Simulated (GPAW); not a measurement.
## Quasiparticle gap of MgO (P6_3mc) in GPAW

Wanted: ground state, empty states, screening and self-energy for MgO (P6_3mc).

Calculated with GPAW 26.7.0; LDA and many-body steps on it, plane waves.

**1. Starting point**

The structure is hexagonal, space group P6_3mc (No. 186). The conventional cell has a = 3.308 Å, b = 3.308 Å, c = 4.983 Å, α = 90.00°, β = 90.00°, γ = 120.00°. Mg has 4 O at 1.97 to 1.99 Å nearest. Nearest to O lie 4 Mg at 1.97 to 1.99 Å. Farther neighbours and most contacts between anions are not listed.

Coordinates:

```cif
data_structure
_symmetry_space_group_name_H-M 'P6_3mc'
_symmetry_Int_Tables_number 186
_cell_length_a 3.3078
_cell_length_b 3.3078
_cell_length_c 4.9829
_cell_angle_alpha 90.000
_cell_angle_beta 90.000
_cell_angle_gamma 120.000
_cell_volume 47.22
loop_
_atom_site_label
_atom_site_type_symbol
_atom_site_symmetry_multiplicity
_atom_site_Wyckoff_symbol
_atom_site_fract_x
_atom_site_fract_y
_atom_site_fract_z
_atom_site_occupancy
Mg1 Mg 2 b 0.33333 0.66667 0.00216 1
O1 O 2 b 0.33333 0.66667 0.40244 1
```

The cell and positions are those that the Materials Project relaxed with its own functionals (PBE, PBE+U or r2SCAN), kept fixed. This is not the form that MgO usually takes at ambient conditions.

**2. Ground state**

This step: GPAW 26.7.0; DFT, LDA, plane waves, PAW.

The ground-state density comes first.

The input, run.py:

```python
import json
import numpy as np
from gpaw.mpi import world
from ase import Atoms
from gpaw import GPAW, PW, FermiDirac

atoms = Atoms(['Mg', 'Mg', 'O', 'O'],
    cell=[[3.3077869865, 0.0000000000, 0.0000000000],
      [-1.6538934933, 2.8646275606, 0.0000000000],
      [0.0000000000, 0.0000000000, 4.9828816700]],
    scaled_positions=[[0.3333333333, 0.6666666667, 0.0021597400],
      [0.6666666667, 0.3333333333, 0.5021597400],
      [0.3333333333, 0.6666666667, 0.4024402600],
      [0.6666666667, 0.3333333333, 0.9024402600]],
    pbc=(True, True, True))
calc = GPAW(mode=PW(600),
    xc='LDA',
    kpts={'size': (9, 9, 6), 'gamma': True},
    occupations=FermiDirac(0.001),
    nbands=-8,
    convergence={'density': 1e-6, 'bands': -3},
    maxiter=100,
    txt='gs.txt')
atoms.calc = calc
res = {'energy': atoms.get_potential_energy()}
kpts = calc.get_ibz_k_points()
res['kpts'] = kpts
res['eigenvalues'] = [calc.get_eigenvalues(kpt=k) for k in range(len(kpts))]
res['n_electrons'] = calc.get_number_of_electrons()
calc.write('gs.gpw')

if world.rank == 0:
    with open('result.json', 'w') as f:
        json.dump(res, f, default=lambda x: x.tolist())
```

The run is started by

```console
> mpirun -n 4 gpaw python run.py
```

Numbers of over 12 decimals in the logs are rounded to 6 here.

Output:

```text
__  _  _
 | _ |_)|_||  |
 |__||  | ||/\| - 26.7.0

Input parameters:
  mode=PW(ecut=600.0),
  convergence={'density': 1e-06, 'bands': -3},
  kpts=MonkhorstPack(size=(9, 9, 6), gamma=True),
  maxiter=100,
  nbands=-8,
  occupations=Occupations(name='fermi-dirac', width=0.001, fixmagmom=False),
  xc=XC(name='LDA')
  [... matrices ...]
Diagonalizing LCAO Hamiltonian
Converting LCAO to pw mode

           O

           Mg
        O

        Mg

Atoms  # Å, Bohr magnetons
|   | symbol |         x |        y |        z |    initial magnetic moments |
| 0 |     Mg | -0.000000 | 1.909752 | 0.010762 | ( 0.0000,  0.0000,  0.0000) |
| 1 |     Mg |  1.653893 | 0.954876 | 2.502203 | ( 0.0000,  0.0000,  0.0000) |
| 2 |      O | -0.000000 | 1.909752 | 2.005312 | ( 0.0000,  0.0000,  0.0000) |
| 3 |      O |  1.653893 | 0.954876 | 4.496753 | ( 0.0000,  0.0000,  0.0000) |

Unit cell  # Å
| periodic |         x |        y |        z |  lengths |     angles |
|      yes |  3.307787 | 0.000000 | 0.000000 | 3.307787 |  90.000000 |
|      yes | -1.653893 | 2.864628 | 0.000000 | 3.307787 |  90.000000 |
|      yes |  0.000000 | 0.000000 | 4.982882 | 4.982882 | 120.000000 |

Number of symmetries: 6
Symmetry operations  # r_c * U_cc + t_c -> r_c
|   | kind |            matrix            |
| 0 |  σ   |  1, 1, 0,  0,-1, 0,  0, 0, 1 |
| 1 |  E   |  1, 0, 0,  0, 1, 0,  0, 0, 1 |
| 2 |  C3  |  0, 1, 0, -1,-1, 0,  0, 0, 1 |
| 3 |  σ   |  0,-1, 0, -1, 0, 0,  0, 0, 1 |
| 4 |  σ   | -1, 0, 0,  1, 1, 0,  0, 0, 1 |
| 5 |  C3  | -1,-1, 0,  1, 0, 0,  0, 0, 1 |

BZ-sampling:
  Number of BZ points: 486
  Number of IBZ points: 62

  Monkhorst-Pack size: [9, 9, 6]
  Monkhorst-Pack shift: [0.0, 0.0, 0.083333]

K-points  # in reciprocal-cell coordinates
|     |                                coordinates |     weight |
|   0 | (  0.00000000,   0.00000000,   0.00000000) | 0.00205761 |
|   1 | (  0.00000000,   0.00000000,   0.16666667) | 0.00411523 |
|   2 | (  0.00000000,   0.00000000,   0.33333333) | 0.00411523 |
|   3 | (  0.00000000,   0.00000000,   0.50000000) | 0.00205761 |
|   4 | (  0.11111111,   0.00000000,  -0.33333333) | 0.01234568 |
|   5 | (  0.11111111,   0.00000000,  -0.16666667) | 0.01234568 |
|   6 | (  0.11111111,   0.00000000,   0.00000000) | 0.01234568 |
|   7 | (  0.11111111,   0.00000000,   0.16666667) | 0.01234568 |
|   8 | (  0.11111111,   0.00000000,   0.33333333) | 0.01234568 |
|   9 | (  0.11111111,   0.00000000,   0.50000000) | 0.01234568 |
| ... |                                            |            |
|  61 | (  0.44444444,   0.44444444,   0.50000000) | 0.01234568 |

Plane wave coefficients: 1604
Cutoff: 600.0 eV

Spin-components: 1 (collinear spins)
Bands:           24
Projectors:      20
Spin-degeneracy: 2
Datatype:        complex128

  Storage: CPU
  Wave functions: 37_307_136 bytes (9_326_784 per core)
  Projectors: 35_752_672 bytes (8_938_168 per core)
  [... matrices ...]
Parallelization:
  kpt:    4
  domain: 1
  band:   1

Density:
  Valence electrons: 32.0
  Components: 1
  Grid points: [20 20 30]
  Charge: 0.0  # |e|

Potential:
  Grid points: [20 20 30]

species:
  Mg:
    name:    Magnesium
    Z:       12.0
    valence: 10
    core:    2
    charge:  0.0  # [|e|]
    compensation charges:
      type: gauss
      rc: 0.33  # [Å]
      lmax: 2
    cutoffs:
      filter: 1.86  # [Å]
      core: 0.54  # [Å]
    projectors
    | kind |    occ | energy [eV] | rcut [Å] |
    |   2s |  2.000 |     -79.291 |    1.090 |
    |   3s |  2.000 |      -4.782 |    1.090 |
    |   2p |  6.000 |     -46.725 |    1.085 |
    |   3p |  0.000 |      -1.374 |    1.085 |
    |    d |        |       0.000 |    1.037 |

    Using partial waves for Mg as LCAO basis

  O:
    name:    Oxygen
    Z:       8.0
    valence: 6
    core:    2
    charge:  0.0  # [|e|]
    compensation charges:
      type: gauss
      rc: 0.21  # [Å]
      lmax: 2
    cutoffs:
      filter: 1.17  # [Å]
      core: 0.83  # [Å]
    projectors
    | kind |    occ | energy [eV] | rcut [Å] |
    |   2s |  2.000 |     -23.752 |    0.688 |
    |   2p |  4.000 |      -9.195 |    0.598 |
    |    s |        |       3.459 |    0.688 |
    |    p |        |      18.016 |    0.598 |
    |    d |        |       0.000 |    0.619 |

    Using partial waves for O as LCAO basis

Reference energy: -14910.276170  # eV

eigensolver:
  PPCG
  Converge bands: -3
  niter=2

density mixing:
  MSR1-Mixer
  Pratt-step length: 0.05
  Maximum mixing coefficient: 0.75
  Old densities: 10
  SVD Regularization: 0.005
  Good broyden scale: 1.0
  Trust region scale: 1.0
  Backstep threshold: 4.0
  History deletion threshold: 6.0
  Fourier metric: weight=20.0, sigma=0.015

occupation numbers:
  Fermi-Dirac:
    width: 0.0010  # eV

poisson solver:
  ecut: 4800.0  # eV

xc functional:
  name: None

Initialization done in: 1.487 s

convergence criteria:
- Maximum integral of absolute [dens]ity change: 1e-06 electrons / valence electron
- Maximum [total energy] change in last 3 cyles: 0.0005 eV / valence electron
- Maximum integral of absolute [eigenst]ate change: 4e-08 eV^2 / valence electron
maximum number of iterations: 100

SCF iterations
|iter     |     time |      energy | eigst |  dens |
|iter:   1|  |  -30.156001 | +0.78 |       |
|iter:   2|  |  -29.155560 | -0.98 | -0.92 |
|iter:   3|  |  -26.490351 | -0.61 | -0.98 |
|iter:   4|  |  -26.453704 | -2.97 | -1.51 |
|iter:   5|  |  -26.442064 | -3.06 | -1.78 |
|iter:   6|  |  -26.442081c| -5.40 | -2.97 |
|iter:   7|  |  -26.442091c| -6.05 | -3.31 |
|iter:   8|  |  -26.442091c| -7.46c| -4.70 |
|iter:   9|  |  -26.442091c| -8.33c| -5.48 |
|iter:  10|  |  -26.442091c| -8.95c| -5.93 |
|iter:  11|  |  -26.442091c| -9.43c| -7.08c|

Converged in 11 steps
SCF loop duration: 8.644 s (0.786 s/step)
Energy contributions relative to reference atoms: (reference = -14910.276170)
  [... matrices ...]
Energy contributions:
  Kinetic:          19.899037
  Coulomb:         -17.616073
  Zero:              0.083601
  External:          0.000000
  Xc:              -28.808656
  Entropy:          -0.000000
  Spinorbit:         0.000000
  ----------------------------
  Free energy:     -26.442091
  Extrapolated:    -26.442091

dipole moment: (0.000000, 0.000001, -4.363296)  # |e|*Ang

Fermi level: 2.167
Eigenvalues  # (at kpt = [0.000, 0.000, 0.000])
| band index |      eig [eV] | occ [0-2] |
|          0 |       -68.999 |     2.000 |
|        ... |               |           |
|          8 |       -13.845 |     2.000 |
|          9 |       -12.980 |     2.000 |
|         10 |        -1.212 |     2.000 |
|         11 |         1.324 |     2.000 |
|         12 |         1.324 |     2.000 |
|         13 |         1.672 |     2.000 |
|         14 |         1.672 |     2.000 |
|         15 |         2.127 |     2.000 |
|         16 |         5.493 |     0.000 |
|         17 |        10.456 |     0.000 |
|         18 |        12.302 |     0.000 |
|         19 |        15.964 |     0.000 |
|         20 |        15.964 |     0.000 |
|         21 |        17.971 |     0.000 |
|         22 |        18.303 |     0.000 |
|         23 |        18.303 |     0.000 |

Gap: 3.366 eV
Transition (v -> c):
  (s=0, k=0, n=15, [0.00, 0.00, 0.00]) -> (s=0, k=0, n=16, [0.00, 0.00, 0.00])
No difference between direct/indirect transitions
# Writing to gs.gpw (mode='')
  [... matrices ...]
```

Run time: 12 s. Hardware: 4 MPI ranks of Arm Neoverse V1, shared host; peak memory 0.8 GiB; 47 s of CPU time.

Numbers from this step:

```yaml
total_energy: -26.44 eV
gap: 3.366 eV
k_of_the_valence_top: 0, 0, 0
k_of_the_conduction_bottom: 0, 0, 0
least_direct_gap: 3.366 eV
```

The gap is direct, at Γ.

**3. Bands along the symmetry lines**

The cheap functional maps the bands first; the places of the edges decide which points the dearer methods must see.

The input, run.py:

```python
import json
import numpy as np
from gpaw.mpi import world
from gpaw import GPAW

path = [[0.000000, 0.000000, 0.000000],
    [0.062500, 0.000000, 0.000000],
    [0.125000, 0.000000, 0.000000],
    [0.187500, 0.000000, 0.000000],
    [0.250000, 0.000000, 0.000000],
    [0.312500, 0.000000, 0.000000],
    [0.375000, 0.000000, 0.000000],
    [0.437500, 0.000000, 0.000000],
    [0.500000, 0.000000, 0.000000],
    [0.479167, 0.041667, 0.000000],
    [0.458333, 0.083333, 0.000000],
    [0.437500, 0.125000, 0.000000],
    [0.416667, 0.166667, 0.000000],
    [0.395833, 0.208333, 0.000000],
    [0.375000, 0.250000, 0.000000],
    [0.354167, 0.291667, 0.000000],
    [0.333333, 0.333333, 0.000000],
    [0.291667, 0.291667, 0.000000],
    [0.250000, 0.250000, 0.000000],
    [0.208333, 0.208333, 0.000000],
    [0.166667, 0.166667, 0.000000],
    [0.125000, 0.125000, 0.000000],
    [0.083333, 0.083333, 0.000000],
    [0.041667, 0.041667, 0.000000],
    [0.000000, 0.000000, 0.000000],
    [0.000000, 0.000000, 0.062500],
    [0.000000, 0.000000, 0.125000],
    [0.000000, 0.000000, 0.187500],
    [0.000000, 0.000000, 0.250000],
    [0.000000, 0.000000, 0.312500],
    [0.000000, 0.000000, 0.375000],
    [0.000000, 0.000000, 0.437500],
    [0.000000, 0.000000, 0.500000],
    [0.062500, 0.000000, 0.500000],
    [0.125000, 0.000000, 0.500000],
    [0.187500, 0.000000, 0.500000],
    [0.250000, 0.000000, 0.500000],
    [0.312500, 0.000000, 0.500000],
    [0.375000, 0.000000, 0.500000],
    [0.437500, 0.000000, 0.500000],
    [0.500000, 0.000000, 0.500000],
    [0.479167, 0.041667, 0.500000],
    [0.458333, 0.083333, 0.500000],
    [0.437500, 0.125000, 0.500000],
    [0.416667, 0.166667, 0.500000],
    [0.395833, 0.208333, 0.500000],
    [0.375000, 0.250000, 0.500000],
    [0.354167, 0.291667, 0.500000],
    [0.333333, 0.333333, 0.500000],
    [0.291667, 0.291667, 0.500000],
    [0.250000, 0.250000, 0.500000],
    [0.208333, 0.208333, 0.500000],
    [0.166667, 0.166667, 0.500000],
    [0.125000, 0.125000, 0.500000],
    [0.083333, 0.083333, 0.500000],
    [0.041667, 0.041667, 0.500000],
    [0.000000, 0.000000, 0.500000],
    [0.500000, 0.000000, 0.500000],
    [0.500000, 0.000000, 0.437500],
    [0.500000, 0.000000, 0.375000],
    [0.500000, 0.000000, 0.312500],
    [0.500000, 0.000000, 0.250000],
    [0.500000, 0.000000, 0.187500],
    [0.500000, 0.000000, 0.125000],
    [0.500000, 0.000000, 0.062500],
    [0.500000, -0.000000, 0.000000],
    [0.333333, 0.333333, 0.500000],
    [0.333333, 0.333333, 0.437500],
    [0.333333, 0.333333, 0.375000],
    [0.333333, 0.333333, 0.312500],
    [0.333333, 0.333333, 0.250000],
    [0.333333, 0.333333, 0.187500],
    [0.333333, 0.333333, 0.125000],
    [0.333333, 0.333333, 0.062500],
    [0.333333, 0.333333, 0.000000]]
calc = GPAW('gs.gpw').fixed_density(kpts=path,
    symmetry='off',
    nbands=26,
    convergence={'bands': 22},
    txt='bands.txt')
res = {}
kpts = calc.get_ibz_k_points()
res['kpts'] = kpts
res['eigenvalues'] = [calc.get_eigenvalues(kpt=k) for k in range(len(kpts))]
res['n_electrons'] = calc.get_number_of_electrons()

if world.rank == 0:
    with open('result.json', 'w') as f:
        json.dump(res, f, default=lambda x: x.tolist())
```

The run is started by

```console
> mpirun -n 4 gpaw python run.py
```

Output:

```text
Diagonalizing LCAO Hamiltonian
Converting LCAO to pw mode
convergence criteria:
- Maximum integral of absolute [eigenst]ate change: 4e-08 eV^2 / valence electron
maximum number of iterations: 100

SCF iterations
|iter     |     time |      energy | eigst |  dens |
|iter:   1|  |             | +1.00 |       |
|iter:   2|  |             | -0.65 |       |
|iter:   3|  |             | -1.42 |       |
|iter:   4|  |             | -3.24 |       |
|iter:   5|  |             | -4.35 |       |
|iter:   6|  |             | -5.90 |       |
|iter:   7|  |             | -6.85 |       |
|iter:   8|  |             | -8.04c|       |
SCF steps: 8
  __  _  _
 | _ |_)|_||  |
 |__||  | ||/\| - 26.7.0

Input parameters:
  mode=PW(ecut=600.0),
  convergence={'bands': 22},
  gpts=array([20, 20, 30]),
  kpts=KPoints(kpts=array([[ 0.      ,  0.      ,  0.      ],
         [ 0.0625  ,  0.      ,  0.      ],
         [ 0.125   ,  0.      ,  0.      ],
         [ 0.1875  ,  0.      ,  0.      ],
[...]
[ 0.479167,  0.041667,  0.      ],
         [ 0.458333,  0.083333,  0.      ],
[...]
[ 0.416667,  0.166667,  0.      ],
[...]
[ 0.5     ,  0.      ,  0.0625  ],
         [ 0.5     , -0.      ,  0.      ],
[...]
[ 0.333333,  0.333333,  0.125   ],
         [ 0.333333,  0.333333,  0.0625  ],
         [ 0.333333,  0.333333,  0.      ]])),
  maxiter=100,
  nbands=26,
  occupations=Occupations(name='fermi-dirac', width=0.001, fixmagmom=False),
  parallel={},
  symmetry=Symmetry(point_group=False, time_reversal=False),
  xc=XC(name='LDA')
```

Wall time 12 s (4 MPI ranks); peak memory 0.85 GiB.

Numbers from this step:

* gap: 3.366 eV
* k of the valence top: 0, 0, 0
* k of the conduction bottom: 0, 0, 0
* least direct gap: 3.366 eV

The gap is 3.366 eV, as in the run before at this level.

The electronic bands at the labelled points (eV, zero at the top of the highest filled band):

```csv
point,band 13,band 14,band 15,band 16,band 17,band 18,band 19,band 20
Γ,-0.80,-0.45,-0.45,0.00,3.37,8.33,10.17,13.84
halfway,-1.53,-1.10,-0.47,-0.25,5.45,9.13,9.83,10.99
M,-1.80,-1.34,-0.86,-0.53,7.59,7.90,9.06,10.55
halfway,-1.74,-1.58,-0.95,-0.88,7.86,8.13,9.24,10.49
K,-2.00,-1.32,-1.24,-1.24,8.11,8.16,9.96,9.96
halfway,-1.84,-1.09,-0.66,-0.33,5.95,8.99,10.21,10.51
Γ,-0.80,-0.45,-0.45,0.00,3.37,8.33,10.17,13.84
halfway,-0.76,-0.76,-0.51,-0.51,4.26,7.43,11.13,13.89
A,-0.63,-0.63,-0.63,-0.63,5.87,5.87,12.99,12.99
halfway,-0.82,-0.82,-0.80,-0.80,6.78,6.78,11.36,11.36
L,-0.96,-0.96,-0.74,-0.74,7.19,7.19,10.62,10.62
halfway,-1.57,-1.57,-0.49,-0.49,7.67,7.67,10.31,10.31
H,-2.16,-2.16,-0.40,-0.40,8.29,8.29,9.73,9.73
halfway,-1.10,-1.10,-0.66,-0.66,7.02,7.02,11.11,11.11
A,-0.63,-0.63,-0.63,-0.63,5.87,5.87,12.99,12.99
jump to L,-0.96,-0.96,-0.74,-0.74,7.19,7.19,10.62,10.62
halfway,-1.38,-1.23,-0.66,-0.60,7.28,7.49,9.99,10.63
M,-1.80,-1.34,-0.86,-0.53,7.59,7.90,9.06,10.55
jump to H,-2.16,-2.16,-0.40,-0.40,8.29,8.29,9.73,9.73
halfway,-2.44,-1.59,-0.73,-0.73,8.18,8.27,9.85,9.85
K,-2.00,-1.32,-1.24,-1.24,8.11,8.16,9.96,9.96
```

The electronic bands as a text plot (rows in eV, shown from -8.0 to 9.4 only):

```
    9.0 | +++++++++     +++++                               +
    8.3 |+    ++ +++++++     +++              +++            ++++
    7.6 |      ++++    +        +          +++   ++     +++++
    6.8 |     +         +        +   ++++++        ++   ++
    6.1 |    +           +        +++                +++
    5.4 |   +             +      +
    4.7 |  +
    3.9 | +                +++ ++
    3.2 |+                    +
    2.5 |
    1.8 |
    1.0 |
    0.3 |*                   **
   -0.4 |**********    ***************   **********************
   -1.1 |*************************   ********     ****  *****  **
   -1.8 |  ****************       ***        *****    **   **** *
   -2.6 |   *** **  *******      *   ***     *********   ********
   -3.3 |***   *****       ******       *****           *****
   -4.0 |
   -4.7 |
   -5.5 |
   -6.2 |
   -6.9 |
   -7.6 |
         Γ      M    K        Γ   A       L    H       A|L M|H  K
```

**4. Empty states on the mesh, 3×3×4 mesh, 66 bands**

The sums over transitions need many empty states on a uniform mesh; this step solves for them.

The input, run.py:

```python
import json
import numpy as np
from gpaw.mpi import world
from gpaw import GPAW

calc = GPAW('gs.gpw').fixed_density(kpts={'size': (3, 3, 4), 'gamma': True},
    nbands=77,
    convergence={'bands': 66},
    txt='nscf.txt')
calc.write('full.gpw', mode='all')
res = {}
kpts = calc.get_ibz_k_points()
res['kpts'] = kpts
res['eigenvalues'] = [calc.get_eigenvalues(kpt=k) for k in range(len(kpts))]
res['n_electrons'] = calc.get_number_of_electrons()

if world.rank == 0:
    with open('result.json', 'w') as f:
        json.dump(res, f, default=lambda x: x.tolist())
```

The run is started by

```console
> mpirun -n 4 gpaw python run.py
```

Output:

```text
Diagonalizing LCAO Hamiltonian
Converting LCAO to pw mode
convergence criteria:
- Maximum integral of absolute [eigenst]ate change: 4e-08 eV^2 / valence electron
maximum number of iterations: 100

SCF iterations
|iter     |     time |      energy | eigst |  dens |
|iter:   1|  |             | +3.79 |       |
|iter:   2|  |             | +2.52 |       |
|iter:   3|  |             | +1.25 |       |
[...]
|iter:  13|  |             | -6.57 |       |
|iter:  14|  |             | -7.23 |       |
|iter:  15|  |             | -7.64c|       |
SCF steps: 15
  __  _  _
 | _ |_)|_||  |
 |__||  | ||/\| - 26.7.0

Input parameters:
  mode=PW(ecut=600.0),
  convergence={'bands': 66},
  gpts=array([20, 20, 30]),
  kpts=MonkhorstPack(size=(3, 3, 4), gamma=True),
  maxiter=100,
  nbands=77,
  occupations=Occupations(name='fermi-dirac', width=0.001, fixmagmom=False),
  parallel={},
  xc=XC(name='LDA')
# Writing to full.gpw (mode='all')
  [... matrices ...]

timing:  # [seconds]
  Total: 0.045  # ━━━━━━━━━━━━━━━━━━━━━━━━━━━━━━━━━━━━━━━━━━━━━━━━━━━━━━━━━━━
```

Wall time 12 s (4 MPI ranks); peak memory 0.75 GiB; 48 s of CPU time.

This step gave:

- gap: 3.366 eV
- k of the valence top: 0, 0, 0
- k of the conduction bottom: 0, 0, 0
- least direct gap: 3.366 eV
- k points computed: 10
- lowest point of the top converged band, above the valence top: 52.7613 eV

On this mesh the gap is 3.366 eV.

(Continued in part 2 of 2.)

[Paths, hosts, dates, memory and timing lines, banners, echoed tables and standing remarks are left out of the program output.]

[Logs are printed without paths, hosts, clocks, repeated set-up lines and the standing remarks that a program may print on its own settings, such as how far it seeks lower states.]

[Runs of the session that timed out or met a known fault of the program may be left out.]

[Hosts, paths, dates, database ids (printed as entryN), source tags and the programs' standing remarks are cut or masked in the printed files.]
